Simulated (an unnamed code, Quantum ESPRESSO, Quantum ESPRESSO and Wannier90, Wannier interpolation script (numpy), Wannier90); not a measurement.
**PdRh: spin Hall conductivity from Wannier functions**

Wanted: a Wannier model of PdRh with spin–orbit coupling and its spin Hall conductivity.

Method: PBE, plane waves, spinors with spin–orbit coupling; Wannier interpolation, in Quantum ESPRESSO and Wannier90.

In doubt: a PseudoDojo file used here is known to give poor structures and forces, which bears on pressures, cells, forces and phonons.

### Step 1. Starting point

It takes space group R-3m (No. 166, trigonal). Conventional cell: a = 2.758 Å, b = 2.758 Å, c = 13.486 Å, α = 90.00°, β = 90.00°, γ = 120.00°. Nearest to Pd lie 6 Rh at 2.75 Å and 6 Pd at 2.76 Å. Nearest to Rh lie 6 Pd at 2.75 Å and 6 Rh at 2.76 Å. Farther neighbours are not listed.

As a file:

```cif
data_structure
_symmetry_space_group_name_H-M 'R-3m:H'
_symmetry_Int_Tables_number 166
_cell_length_a 2.7584
_cell_length_b 2.7584
_cell_length_c 13.4857
_cell_angle_alpha 90.000
_cell_angle_beta 90.000
_cell_angle_gamma 120.000
_cell_volume 88.86
loop_
_atom_site_label
_atom_site_type_symbol
_atom_site_symmetry_multiplicity
_atom_site_Wyckoff_symbol
_atom_site_fract_x
_atom_site_fract_y
_atom_site_fract_z
_atom_site_occupancy
Pd1 Pd 3 a 0.00000 0.00000 0.00000 1
Rh1 Rh 3 b 0.66667 0.33333 0.83333 1
```

The cell is taken from the Materials Project. The cell comes from a database of computed structures and need not be a phase that has been made.

### Step 2. The state with spin–orbit coupling

Without spin–orbit coupling the spin Hall conductivity of a non-magnetic crystal vanishes, so the run uses two-component states. It also sets the energy scale for the windows of the Wannier step.

scf.in

```
&control
  calculation = 'scf', prefix = 'w', outdir = './tmp', pseudo_dir = './pseudo'
/
&system
  ibrav = 0, nat = 2, ntyp = 2
  ecutwfc = 75
  occupations = 'smearing', smearing = 'fd', degauss = 0.003675
  nbnd = 55
  noncolin = .true., lspinorb = .true.
/
&electrons
  conv_thr = 1e-09, mixing_beta = 0.4, mixing_mode = 'plain', electron_maxstep = 100
/
CELL_PARAMETERS angstrom
 1.37921497 0.79629014 4.49524605
 -1.37921497 0.79629014 4.49524605
 0.00000000 -1.59258027 4.49524605
ATOMIC_SPECIES
 Pd 1.0 Pd.upf
 Rh 1.0 Rh.upf
ATOMIC_POSITIONS crystal
 Pd 0.00000000 0.00000000 0.00000000
 Rh 0.50000000 0.50000000 0.50000000
K_POINTS automatic
 9 9 9 0 0 0
```

The run is started by

```sh
OMP_NUM_THREADS=1 mpirun -n 4 pw.x -nk 4 -in scf.in > scf.out
```

Output:

```text
[excerpt: banner, timings and solver notes left out]
Program PWSCF v.7.5 starts
     bravais-lattice index     =            0
     lattice parameter (alat)  =       9.0121  a.u.
     unit-cell volume          =     199.8962 (a.u.)^3
     number of atoms/cell      =            2
     number of atomic types    =            2
     number of electrons       =        35.00
     number of Kohn-Sham states=           55
     kinetic-energy cutoff     =      75.0000  Ry
     charge density cutoff     =     300.0000  Ry
     scf convergence threshold =      1.0E-09
     mixing beta               =       0.4000
     number of iterations used =            8  plain     mixing
     Exchange-correlation= PBE
                           (   1   4   3   4   0   0   0)
     Non magnetic calculation with spin-orbit
     celldm(1)=   9.012141  celldm(2)=   0.000000  celldm(3)=   0.000000
     celldm(4)=   0.000000  celldm(5)=   0.000000  celldm(6)=   0.000000
     crystal axes: (cart. coord. in units of alat)
               a(1) = (   0.289203   0.166971   0.942593 )
               a(2) = (  -0.289203   0.166971   0.942593 )
               a(3) = (   0.000000  -0.333943   0.942593 )
     reciprocal axes: (cart. coord. in units 2 pi/alat)
               b(1) = (  1.728889  0.998175  0.353634 )
               b(2) = ( -1.728889  0.998175  0.353634 )
               b(3) = (  0.000000 -1.996349  0.353634 )
     PseudoPot. # 1 for Pd read from file:
     ./pseudo/Pd.upf
     Pseudo is Norm-conserving + core correction, Zval = 18.0
     Generated using ONCVPSP code by D. R. Hamann
     PseudoPot. # 2 for Rh read from file:
     ./pseudo/Rh.upf
     Pseudo is Norm-conserving + core correction, Zval = 17.0
     Generated using ONCVPSP code by D. R. Hamann
     atomic species   valence    mass     pseudopotential
     Pd               18.00     1.00000     Pd( 1.00)
     Rh               17.00     1.00000     Rh( 1.00)
     12 Sym. Ops., with inversion, found
   Cartesian axes
     site n.     atom                  positions (alat units)
         1        Pd     tau(   1) = (   0.0000000   0.0000000   0.0000000  )
         2        Rh     tau(   2) = (   0.0000000   0.0000000   1.4138900  )
     number of k points=    85  Fermi-Dirac smearing, width (Ry)=  0.0037
                       cart. coord. in units 2pi/alat
        k(    1) = (   0.0000000   0.0000000   0.0000000), wk =   0.0013717
        k(    2) = (   0.0000000  -0.2218166   0.0392927), wk =   0.0082305
[... cut ...]
   -28.5222 -28.5222 -28.4024 -28.4024 -24.8055 -24.8055 -24.7130 -24.7130
    15.3744  15.3744  15.5221  15.5221  15.9691  15.9691  16.6721  16.6721
    17.4049  17.4049  17.9535  17.9535  18.0727  18.0727  18.3977  18.3977
    19.0369  19.0369  19.8695  19.8695  20.1428  20.1428  20.9050  20.9050
    34.1814  34.1814  35.1336  35.1336  36.2342  36.2342  37.6663  37.6663
    38.0157  38.0157  40.3993  40.3993  40.6907  40.6907  43.0269
          k =-0.0000 0.0000 0.4715 (  2184 PWs)   bands (ev):
   -64.1795 -64.1795 -58.1817 -58.1817 -32.9198 -32.9198 -28.6315 -28.6315
   -28.5187 -28.5187 -28.3253 -28.3253 -24.7547 -24.7547 -24.6222 -24.6222
    14.3614  14.3614  14.7494  14.7494  17.0165  17.0165  17.1935  17.1935
    17.5866  17.5866  17.6270  17.6270  17.7682  17.7682  18.0833  18.0833
    18.7168  18.7168  18.9060  18.9060  19.6481  19.6481  19.8301  19.8301
    33.7265  33.7265  35.7280  35.7280  37.5798  37.5798  38.4475  38.4475
    43.3766  43.3766  43.4379  43.4379  43.5271  43.5273  43.7596
          k =-0.0000 1.7745 0.1572 (  2189 PWs)   bands (ev):
   -64.1754 -64.1754 -58.1755 -58.1755 -32.9302 -32.9302 -28.6537 -28.6537
   -28.5190 -28.5190 -28.3483 -28.3483 -24.7630 -24.7630 -24.6551 -24.6551
    14.8368  14.8368  15.0359  15.0359  16.6705  16.6705  16.8656  16.8656
    17.3950  17.3950  17.7560  17.7560  17.8048  17.8048  18.2790  18.2790
    18.6021  18.6021  19.0721  19.0721  19.8212  19.8212  20.2331  20.2331
    34.5895  34.5895  35.3781  35.3781  37.4951  37.4951  38.4267  38.4267
    40.6810  40.6810  41.1566  41.1566  42.4712  42.4712  43.3574
     the Fermi energy is    20.1964 ev
!    total energy              =    -505.50764687 Ry
     estimated scf accuracy    <          1.9E-10 Ry
     smearing contrib. (-TS)   =      -0.00254670 Ry
     internal energy E=F+TS    =    -505.50510017 Ry
     The total energy is F=E-TS. E is the sum of the following terms:
     one-electron contribution =    -136.01823859 Ry
     hartree contribution      =      91.97375441 Ry
     xc contribution           =     -80.14062631 Ry
     ewald contribution        =    -381.31998968 Ry
     convergence has been achieved in  13 iterations
     XML data file, charge density, pseudopotentials, collected wavefunctions
     Called by init_run:
     Called by electrons:
     Called by c_bands:
     Called by *egterg:
     Called by h_psi:
                                        0.00s GPU  (     875 calls)
     General routines
     Parallel routines
=------------------------------------------------------------------------------=
   JOB DONE.
=------------------------------------------------------------------------------=
=------------------------------------------------------------------------------=
   JOB DONE.
=------------------------------------------------------------------------------=
```

Elapsed: 3.5 min, on 4 MPI ranks of Arm Neoverse V2, shared host; 14 min of CPU time.

Read from the output:

| Quantity | Value |
| --- | --- |
| Fermi energy | 20.20 eV |

The run, held to time reversal, converged; its Fermi energy lies at 20.20 eV on this program's zero.

### Step 3. Reference path

A path that lies mostly off the mesh serves as the test of the interpolation.

bands.in

```
&control
  calculation = 'bands', prefix = 'w', outdir = './tmp', pseudo_dir = './pseudo', verbosity = 'low'
/
&system
  ibrav = 0, nat = 2, ntyp = 2
  ecutwfc = 75
  occupations = 'smearing', smearing = 'fd', degauss = 0.003675
  nbnd = 55
  noncolin = .true., lspinorb = .true.
/
&electrons
  conv_thr = 1e-09, mixing_beta = 0.4, mixing_mode = 'plain', electron_maxstep = 100, diago_full_acc = .true.
/
CELL_PARAMETERS angstrom
 1.37921497 0.79629014 4.49524605
 -1.37921497 0.79629014 4.49524605
 0.00000000 -1.59258027 4.49524605
ATOMIC_SPECIES
 Pd 1.0 Pd.upf
 Rh 1.0 Rh.upf
ATOMIC_POSITIONS crystal
 Pd 0.00000000 0.00000000 0.00000000
 Rh 0.50000000 0.50000000 0.50000000
K_POINTS crystal_b
6
 0.00000000 0.00000000 0.00000000 10
 0.50000000 0.50000000 0.50000000 10
 0.81241416 0.18758584 0.50000000 10
 0.50000000 -0.18758584 0.18758584 10
 0.50000000 0.00000000 -0.00000000 10
 0.00000000 0.00000000 0.00000000 10
```

The run is started by

```sh
OMP_NUM_THREADS=1 mpirun -n 4 pw.x -nk 4 -in bands.in > bands.out
```

Output:

```text
[excerpt: banner, timings and solver notes left out]
[banner, memory and clock lines left out]
     bravais-lattice index     =            0
     lattice parameter (alat)  =       9.0121  a.u.
     unit-cell volume          =     199.8962 (a.u.)^3
     number of atoms/cell      =            2
     number of atomic types    =            2
     number of electrons       =        35.00
     number of Kohn-Sham states=           55
     kinetic-energy cutoff     =      75.0000  Ry
     charge density cutoff     =     300.0000  Ry
     Exchange-correlation= PBE
[...]
-64.1797 -64.1797 -58.1811 -58.1811 -32.9222 -32.9222 -28.6831 -28.6831
   -28.4712 -28.4712 -28.3256 -28.3256 -24.7420 -24.7420 -24.6213 -24.6213
    12.8811  12.8811  14.7336  14.7336  16.9814  16.9814  17.2214  17.2214
    17.3665  17.3665  17.3745  17.3745  17.5760  17.5760  19.0687  19.0687
    19.0949  19.0949  20.4059  20.4059  20.5814  20.5814  21.0694  21.0694
    27.7951  27.7951  36.2372  36.2372  36.9840  36.9840  40.7989  40.7989
    41.2119  41.2119  41.6945  41.6945  41.9093  41.9093  41.9333
     XML data file, pseudopotentials, collected wavefunctions
                                        0.00s GPU  (     526 calls)
                                        0.00s GPU  (     526 calls)
```

It took 63 s on 4 MPI ranks.

### Step 4. States on the Wannier mesh

This interface needs every point of a uniform mesh, without symmetry, and many empty states for the outer window.

nscf.in

```
&control
  calculation = 'nscf', prefix = 'w', outdir = './tmp', pseudo_dir = './pseudo', verbosity = 'low'
/
&system
  ibrav = 0, nat = 2, ntyp = 2
  ecutwfc = 75
  occupations = 'smearing', smearing = 'fd', degauss = 0.003675
  nbnd = 90
  noncolin = .true., lspinorb = .true.
  nosym = .true., noinv = .true.
/
&electrons
  conv_thr = 1e-09, mixing_beta = 0.4, mixing_mode = 'plain', electron_maxstep = 100, diago_full_acc = .true.
/
CELL_PARAMETERS angstrom
 1.37921497 0.79629014 4.49524605
 -1.37921497 0.79629014 4.49524605
 0.00000000 -1.59258027 4.49524605
ATOMIC_SPECIES
 Pd 1.0 Pd.upf
 Rh 1.0 Rh.upf
ATOMIC_POSITIONS crystal
 Pd 0.00000000 0.00000000 0.00000000
 Rh 0.50000000 0.50000000 0.50000000
K_POINTS crystal
216
 0.0000000000 0.0000000000 0.0000000000 0.00462963
 0.0000000000 0.0000000000 0.1666666667 0.00462963
 0.0000000000 0.0000000000 0.3333333333 0.00462963
 ... (the rest of the uniform mesh)
```

The run is started by

```sh
OMP_NUM_THREADS=1 mpirun -n 4 pw.x -nk 4 -in nscf.in > nscf.out
```

Output:

```text
[excerpt: banner, timings and solver notes left out]
[banner, memory and clock lines left out]
     bravais-lattice index     =            0
     lattice parameter (alat)  =       9.0121  a.u.
     unit-cell volume          =     199.8962 (a.u.)^3
     number of atoms/cell      =            2
     number of atomic types    =            2
     number of electrons       =        35.00
     number of Kohn-Sham states=           90
     kinetic-energy cutoff     =      75.0000  Ry
     charge density cutoff     =     300.0000  Ry
[...]
Dense  grid:    17567 G-vectors     FFT dimensions: (  50,  50,  50)
     The potential is recalculated from file :
     ./tmp/w.save/charge-density
     Starting wfcs are   38 randomized atomic wfcs +   52 random wfcs
     Band Structure Calculation
     End of band structure calculation
     Number of k-points >= 100: set verbosity='high' to print the bands.
     the Fermi energy is    20.1821 ev
     (compare with:    20.1964 eV, computed in scf)
     XML data file, pseudopotentials, collected wavefunctions
                                        0.00s GPU  (    1905 calls)
                                        0.00s GPU  (    1905 calls)
```

It took 8.6 min on 4 MPI ranks.

### Step 5. Overlaps, projections and spin matrices

Overlaps between neighbouring points give spreads and the position operator; the spin matrices serve the spin current.

pw2wan.in

```
&inputpp
  outdir = './tmp', prefix = 'w', seedname = 'w'
  write_mmn = .true., write_amn = .true., write_spn = .true., spn_formatted = .true.
/
```

The run is started by

```sh
OMP_NUM_THREADS=1 mpirun -n 4 pw2wannier90.x -in pw2wan.in > pw2wannier90.out
```

Output:

```text
[excerpt: banner, timings and solver notes left out]
[banner, memory and clock lines left out]
     Reading nscf_save data
     ./tmp/w.save/
     IMPORTANT: XC functional enforced from input :
     Exchange-correlation= PBE
                           (   1   4   3   4   0   0   0)
     Any further DFT definition will be discarded
     Please, verify this is what you really want
     Reading collected, re-writing distributed wavefunctions
      Spin CASE ( non-collinear )
  Wannier mode is: standalone
  -----------------
  *** Reading nnkp
  -----------------
[...]
0.000000    0.000000    0.000000  1  1  1    1.000000
[... cut ...]
  *** Compute  A projections
  Number of local k points =      216
  AMN calculated
  ---------------
  *** Compute  M
  ---------------
  Number of local k points =      216
  MMN calculated
  ------------------
  *** Compute  Spin
  ------------------
  Number of local k points =      216
  SPIN calculated
  *** Orbital terms are not computed
  *** SHC terms are not computed
  ----------------
  *** Write bands
  ----------------
  *** Plot info is not printed
  *** Parity info is not printed
  ------------
  *** Stop pp
  ------------
     Internal routines:
     Internal routines:
```

Run time: 88 s. Hardware: 4 MPI ranks; 5.9 min of CPU time.

### Step 6. A variant

This run tests a mistake that is easy to make.

w.win

```
num_wann = 36
num_bands = 74
exclude_bands = 1-16
dis_win_max = 21.2
dis_froz_max = 20.2
dis_num_iter = 100
dis_conv_tol = 1e-7
dis_mix_ratio = 0.8
num_iter = 0
conv_tol = 1e-6
conv_window = 4
num_print_cycles = 50
guiding_centres = true
spinors = true
spn_formatted = true
write_u_matrices = true
begin projections
f=0.000000,0.000000,0.000000:s;p;d
f=0.500000,0.500000,0.500000:s;p;d
end projections
begin unit_cell_cart
ang
 1.37921497 0.79629014 4.49524605
 -1.37921497 0.79629014 4.49524605
 0.00000000 -1.59258027 4.49524605
end unit_cell_cart
begin atoms_frac
Pd 0.00000000 0.00000000 0.00000000
Rh 0.50000000 0.50000000 0.50000000
end atoms_frac
mp_grid = 6 6 6
begin kpoints
 0.0000000000 0.0000000000 0.0000000000
 0.0000000000 0.0000000000 0.1666666667
 0.0000000000 0.0000000000 0.3333333333
 ... (the rest of the uniform mesh)
end kpoints
```

The run is started by

```sh
OMP_NUM_THREADS=1 wannier90.x w > wannier90_bad.out
```

Output:

```text
[excerpt: banners, tables of k-points and intermediate centres left out]
                                    SYSTEM
                                    ------
                              Lattice Vectors (Ang)
                    a_1     1.379215   0.796290   4.495246
                    a_2    -1.379215   0.796290   4.495246
                    a_3     0.000000  -1.592580   4.495246
                   Unit Cell Volume:      29.62157  (Ang^3)
                        Reciprocal-Space Vectors (Ang^-1)
                    b_1     2.277812   1.315095   0.465913
                    b_2    -2.277812   1.315095   0.465913
                    b_3    -0.000000  -2.630191   0.465913
 *----------------------------------------------------------------------------*
 |   Site       Fractional Coordinate          Cartesian Coordinate (Ang)     |
 +----------------------------------------------------------------------------+
 | pd   1   0.00000   0.00000   0.00000   |    0.00000   0.00000   0.00000    |
 | rh   1   0.50000   0.50000   0.50000   |    0.00000   0.00000   6.74287    |
 *----------------------------------------------------------------------------*
                                ------------
                                K-POINT GRID
[... cut ...]
 +----------------------------------------------------------------------------+
 |                    Distance to Nearest-Neighbour Shells                    |
 |                    ------------------------------------                    |
 |          Shell             Distance (Ang^-1)          Multiplicity         |
 |          -----             -----------------          ------------         |
 +----------------------------------------------------------------------------+
 | The b-vectors are chosen automatically                                     |
 | The following shells are used:                       1,  2                 |
 +----------------------------------------------------------------------------+
 |                        Shell   # Nearest-Neighbours                        |
 |                        -----   --------------------                        |
 |                          1               2                                 |
 |                          2               6                                 |
 +----------------------------------------------------------------------------+
 | Completeness relation is fully satisfied [Eq. (B1), PRB 56, 12847 (1997)]  |
 +----------------------------------------------------------------------------+
 |                  b_k Vectors (Ang^-1) and Weights (Ang^2)                  |
 |                  ----------------------------------------                  |
 |            No.         b_k(x)      b_k(y)      b_k(z)        w_b           |
 |            ---        --------------------------------     --------        |
 +----------------------------------------------------------------------------+
 |                           b_k Directions (Ang^-1)                          |
 |                           -----------------------                          |
 |            No.           x           y           z                         |
 |            ---        --------------------------------                     |
 +----------------------------------------------------------------------------+
 Starting a new Wannier90 calculation ...
 Reading overlaps from w.mmn
 Reading projections from w.amn
 *------------------------------- DISENTANGLE --------------------------------*
 +----------------------------------------------------------------------------+
 |                              Energy  Windows                               |
 |                              ---------------                               |
 |                   Outer:   12.88108  to   21.20000  (eV)                   |
 |                   Inner:   12.88108  to   20.20000  (eV)                   |
 +----------------------------------------------------------------------------+
 Error at k-point    1 ndimwin 24 num_wann 36
 Exiting.......
 dis_windows: Energy window contains fewer states than number of target WFs
 (rank: 0)
```

The input was rejected at the start.

The program's message: “dis_windows: Energy window contains fewer states than number of target WFs”

The fault put into the input: an outer window too narrow for the functions.

The subspace is picked from the outer window, which must hold at least as many states as functions at every k-point. Its top has to go up.

(Continued in part 2 of 3.)

[Logs and program files are shortened in this print: banners, set-up blocks, solver, clock and traceback lines can be left out without a mark of their own.]

[Logs are printed without paths, hosts, clocks, repeated set-up lines and the standing remarks that a program may print on its own settings, such as how far it seeks lower states.]

[Hosts, paths, dates, database ids (printed as entryN), source tags and the programs' standing remarks are cut or masked in the printed files.]

[Where a cell is said to come from a database of computed structures, the database is the Materials Project.]

[Lattice constants of own cells that a recipe calls measured were typed without a cited source.]
